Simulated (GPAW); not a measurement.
The O K edge of atom 5 in TiZnO3 (R-3), with 1 Ti at 1.89 Å, 1 Zn at 2.05 Å, 1 Ti at 2.11 Å and 1 Zn at 2.26 Å (4-fold, site symmetry 1), was computed in 2 ways: full core hole (charged cell) and no core hole. Program and functional: GPAW, LDA, Gaussian full width 0.9 eV up to 4 eV, rising linearly to 3.5 eV at 25 eV; cells of 10 and 30 atoms (the run without a hole in the smaller).

Each run is counted from its own lowest empty level or Fermi level and scaled to a mean of 1 over its first 20 eV.

```tsv
E (eV)	run 1	run 2
-2.0	0.00	0.00
-1.0	0.02	0.01
0.0	1.23	0.69
1.0	0.93	1.60
2.0	0.86	0.43
3.0	2.12	2.05
4.0	1.33	1.55
5.0	0.70	0.95
6.0	0.74	0.62
7.0	1.22	1.07
8.0	1.26	1.15
9.0	1.23	1.16
10.0	1.23	1.10
11.0	1.26	1.02
12.0	1.34	1.38
13.0	1.11	1.34
14.0	0.78	0.99
15.0	0.57	0.67
16.0	0.51	0.54
17.0	0.54	0.54
18.0	0.59	0.56
19.0	0.60	0.53
20.0	0.57	0.48
21.0	0.60	0.49
22.0	0.65	0.51
23.0	0.70	0.53
24.0	0.76	0.58
25.0	0.83	0.62
26.0	0.87	0.67
27.0	0.89	0.69
28.0	0.88	0.68
29.0	0.88	0.67
30.0	0.91	0.68
31.0	0.98	0.71
32.0	1.06	0.77
```

Question: Which run is which?

Run 1: full core hole (charged cell) (area from −2 to 6 eV 7.5, main maxima 0.3 eV (1.46), 2.8 eV (2.27), 4.3 eV (1.45) and 11.8 eV (1.35)). Run 2: no core hole (area from −2 to 6 eV 7.5, main maxima 0.8 eV (1.77), 3.2 eV (2.13), 4.4 eV (1.75) and 12.4 eV (1.43)). With each curve scaled to its own mean, the area from −2 to 6 eV with the hole is 7.5 against 7.5, and the centre of weight from −1 to 20 eV moves by -0.1 eV (first and strongest maxima below 20 eV: 0.8 eV (1.77), 3.2 eV (2.13) and 4.4 eV (1.75) without the hole, 0.3 eV (1.46), 2.8 eV (2.27) and 4.3 eV (1.45) with it); the shape changes all the same, by 24 % r.m.s.

Measured cost of the runs behind these results (GPAW, LDA, TiZnO3, cutoff 500 eV), all on 4 MPI ranks of Intel Xeon 6975P-C (Granite Rapids), shared host:

| run | atoms | k-mesh | spectrum's k-mesh | empty bands | core hole | wall time |
| --- | --- | --- | --- | --- | --- | --- |
| SCF | 10 | 5×5×5 | – | – | – | 64 s |
| core-level spectrum | 10 | 5×5×5 | 4×4×4 | 77 | – | 1.9 min |
| core-level spectrum | 30 | 3×2×2 | 3×3×2 | 223 | FCH | 5.4 min |

[Banner, clock and machine lines of the logs are left out without a mark of their own.]

[Logs are printed without paths, hosts, clocks, repeated set-up lines and the standing remarks that a program may print on its own settings, such as how far it seeks lower states.]

[Hosts, paths, dates, database ids (printed as entryN), source tags and the programs' standing remarks are cut or masked in the printed files.]

[Lists of maxima count a maximum above −3 eV only where it reaches 4 % of the highest in the window and stands out from its surroundings by 2 % of it (1.5 % where it reaches 55 %); shoulders and weaker maxima are passed over, and of the rest the first, up to two pre-edge ones and the few strongest are named.]
